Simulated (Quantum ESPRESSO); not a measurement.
# Density vectors, real-space grid and wave-function memory in a plane-wave calculation of Mn₃Sn

Before a plane-wave calculation is started, its size can be found from the cell and the two energy cutoffs alone. For hexagonal Mn₃Sn we ask how many reciprocal-lattice vectors the density needs, how fine the real-space grid must be, and how much memory the wave functions take. The answers help to decide whether the job fits on a machine and how to divide it among processes.

## Counting vectors in a sphere

A density cutoff $E_\rho$ keeps every reciprocal-lattice vector $\mathbf G$ with

$$\frac{\hbar^2G^2}{2m_0}\le E_\rho ,\qquad\text{so that}\qquad G_\rho=\sqrt{\frac{E_\rho}{\hbar^2/2m_0}}$$

is the radius of a sphere. Each lattice vector owns a volume $(2\pi)^3/V$ of reciprocal space, where $V$ is the cell volume. Dividing the volume of the sphere by this share gives

$$N_G=\frac{4\pi G_\rho^3/3}{(2\pi)^3/V}=\frac{VG_\rho^3}{6\pi^2}.$$

The approximation is to replace a count of discrete points by a volume. The true count scatters about this value, relatively less for large cells.

The same argument with the wave-function cutoff $E_c$ gives the number of plane waves at a k-point. Since the count grows as the cutoff to the power $3/2$,

$$N_{pw}=\frac{N_G}{(E_\rho/E_c)^{3/2}}.$$

A wave function times its conjugate contains vectors up to twice the wave-function radius, which requires $E_\rho=4E_c$. Ultrasoft and PAW potentials add augmentation charges that vary faster in space, and these call for a larger ratio.

## From the sphere to the grid

For a cell vector $\mathbf a_i$, every $\mathbf G$ satisfies $\mathbf G\cdot\mathbf a_i=2\pi\times$ an integer. The scalar product cannot exceed $G_\rho|\mathbf a_i|$, so the integer is bounded in size by

$$m_i=\frac{G_\rho|\mathbf a_i|}{2\pi},$$

rounded down. Indices from minus to plus this integer need twice the integer plus one grid points. The number is then raised to a product of small primes, for which the fast Fourier transform is efficient.

If rounding is ignored, the grid has $G_\rho^3|\mathbf a_1||\mathbf a_2||\mathbf a_3|/\pi^3$ points, and the sphere fills the fraction

$$f\approx\frac{\pi}{6}\,\frac{V}{|\mathbf a_1||\mathbf a_2||\mathbf a_3|}.$$

This is $\pi/6$ for an orthogonal cell and less for a skewed one.

## Storage

A double-precision complex coefficient takes 16 bytes. With $N_b$ states at each of $N_k$ k-points and $N_s$ spin channels, the wave functions take

$$M_\psi=16\,N_{pw}N_bN_kN_s\ \text{bytes}.$$

## The numbers for Mn₃Sn

The starting structure of the calculation was taken from the Crystallography Open Database.

| quantity | symbol | value | unit | origin |
| --- | --- | --- | --- | --- |
| volume of the cell | $V$ | 126.1 | Å³ | from the cell |
| length of cell vector 1 | $∣a_1∣$ | 5.67 | Å | from the cell |
| length of cell vector 2 | $∣a_2∣$ | 5.67 | Å | from the cell |
| length of cell vector 3 | $∣a_3∣$ | 4.53 | Å | from the cell |
| cutoff of the wave functions | $E_c$ | 544.2 | eV | setting of the run |
| cutoff of the density | $E_\rho$ | 3810 | eV | setting of the run |
| potentials | $\text{set}$ | GBRV 1.5 PBE | – | setting of the run |
| states at each k-point | $N_b$ | 80 | – | computed [1] |
| irreducible k-points | $N_k$ | 105 | – | computed [1] |
| spin channels | $N_s$ | 2 | – | setting of the run |
| hardware | $\text{host}$ | Arm Neoverse V2, 8 processes in 8 pools of k-points | – | computed [1] |

[1] Computed: Quantum ESPRESSO 7.5, DFT, PBE, plane waves with GBRV 1.5 PBE potentials, no spin-orbit coupling.

Constants: $\hbar^2/2m_0$ = 3.81 eV Å².

The ratio of the cutoffs is

$$\frac{E_\rho}{E_c}=\frac{3810\ \text{eV}}{544.2\ \text{eV}}=7.00,$$

well above 4, as the ultrasoft potentials require. The density sphere has the radius

$$G_\rho=\sqrt{\frac{3810\ \text{eV}}{3.81\ \text{eV Å}^2}}=31.623\ \text{Å}^{-1}.$$

It contains

$$N_G=\frac{126.1\ \text{Å}^3\times(31.623\ \text{Å}^{-1})^3}{6\pi^2}=\frac{3.988\times10^{6}}{6\pi^2}=67340$$

vectors. The number of plane waves at each k-point follows as

$$N_{pw}=\frac{67340}{7.00^{3/2}}=3640.$$

For the two equal cell vectors in the basal plane,

$$m_1=m_2=\frac{31.623\ \text{Å}^{-1}\times5.67\ \text{Å}}{2\pi}=28.54.$$

The largest integer index is 28, which needs 57 points. The next number with no prime factor above 5 is 60, so $n_1=n_2=60$. Along the hexagonal axis,

$$m_3=\frac{31.623\ \text{Å}^{-1}\times4.53\ \text{Å}}{2\pi}=22.80.$$

The largest index is 22, which needs 45 points. Since $45=3^2\times5$, no raising is needed and $n_3=45$.

The sphere fills the share

$$f=\frac{67340}{60\times60\times45}=0.416$$

of this grid. The limiting formula gives about 0.45 for a hexagonal cell; the share is lower here because 57 was raised to 60 in two directions.

The wave functions at one k-point and one spin take $16\times3640\times80=4.659\times10^6$ bytes. For all of them,

$$M_\psi=\frac{4.659\times10^6\times105\times2}{2^{20}}\ \text{MiB}=933\ \text{MiB}.$$

| step | symbol | value | unit |
| --- | --- | --- | --- |
| ratio of the cutoffs | $E_\rho/E_c$ | 7.00 | – |
| radius of the density sphere | $G_\rho$ | 31.623 | 1/Å |
| vectors in the density sphere | $N_G$ | 67340 | – |
| plane waves per k-point | $N_{pw}$ | 3640 | – |
| largest index along vector 1, before rounding down | $m_1$ | 28.54 | – |
| grid points along vector 1 | $n_1$ | 60 | – |
| largest index along vector 2, before rounding down | $m_2$ | 28.54 | – |
| grid points along vector 2 | $n_2$ | 60 | – |
| largest index along vector 3, before rounding down | $m_3$ | 22.80 | – |
| grid points along vector 3 | $n_3$ | 45 | – |
| share of the grid that the density sphere fills | $f$ | 0.416 | – |
| wave functions at all k-points and spins | $M_\psi$ | 933 | MiB |

## Against the program's own figures

The reference is a density-functional run with Quantum ESPRESSO, using the PBE functional and the same cell and cutoffs. The comparison therefore tests the counting, not whether the cutoffs are high enough for Mn₃Sn.

| quantity | this estimate | held against | unit | estimate less reference |
| --- | --- | --- | --- | --- |
| vectors of the density, against the program's count | 67340 | 67497 (a) | – | −160 (−0.2 %) |
| grid along vector 1, against the grid used | 60 | 60 (a) | – | 0 |
| grid along vector 2, against the grid used | 60 | 60 (a) | – | 0 |
| grid along vector 3, against the grid used | 45 | 48 (a) | – | −3.0 |
| wave functions, beside the peak memory of the run | 933 | 2000 (a) | MiB | −1070 (−53 %) |

(a) Full calculation, as in [1].

The number of density vectors agrees within the scatter expected of a lattice count. The grid agrees in the basal plane, but along the hexagonal axis the program uses 48 points instead of 45. Symmetry offers a reason. In the run one of the six Mn moments is opposite to the other five, which removes the $6_3$ screw axis of the crystal but leaves the mirror planes normal to the hexagonal axis. In the standard setting of the space group these lie at a quarter and three quarters of the cell height, so a reflection takes the height $z$ to $|\mathbf a_3|/2-z$, and only an even number of points maps onto itself. The next even number with no prime factor above 5 is 48. A margin of one on the index would also lead to 48, and would leave the other two directions at 60, so the grid sizes alone do not decide between these causes.

The memory figures describe different things. The peak of 2000 MiB also covers grids, augmentation tables, mixing history and work arrays, so its excess over $M_\psi$ is not an error of the estimate. With eight pools of one process each, the k-points are shared out but the grids and tables are repeated in every process. One complex array on the grid takes roughly 3 MB, or some 20 MB in eight copies. If the peak is the sum over all processes, about fifty such arrays would fill the gap; this is an argument from size, not a breakdown of the run. Nor is $M_\psi$ a strict lower bound on the peak, because wave functions not in use may be kept on disk.

For these settings, then, the density needs about 67 thousand vectors, the program's grid is $60\times60\times48$ where the bare count gives $60\times60\times45$, and storing all wave functions takes a little under 1 GiB. Raising $E_\rho$ alone would enlarge the grid work but leave $M_\psi$ unchanged. Raising $E_c$ would increase $M_\psi$ as $E_c^{3/2}$ and make every matrix operation on the wave functions dearer.

## The next calculation

Mn₃Sn is a noncollinear antiferromagnet, with moments at large angles to one another in the basal plane. Two separate spin channels can describe only collinear moments. The better calculation uses two-component spinors and includes spin–orbit coupling.

Each state then has $2N_{pw}$ coefficients, and about $2N_b$ states are needed in a single set that replaces the two spin channels. With the same k-points and cutoffs, $M_\psi$ doubles. The number of density vectors and the grid do not change, but the density arrays grow, since the magnetization now has three components instead of one.

Measured cost: 5.8 min on 8 MPI ranks of Arm Neoverse V2, shared host (Quantum ESPRESSO's pw.x, SCF, PBE, spin-polarised, Mn3Sn, 8 atoms, k-mesh 8×8×8, cutoff 544.2 eV).
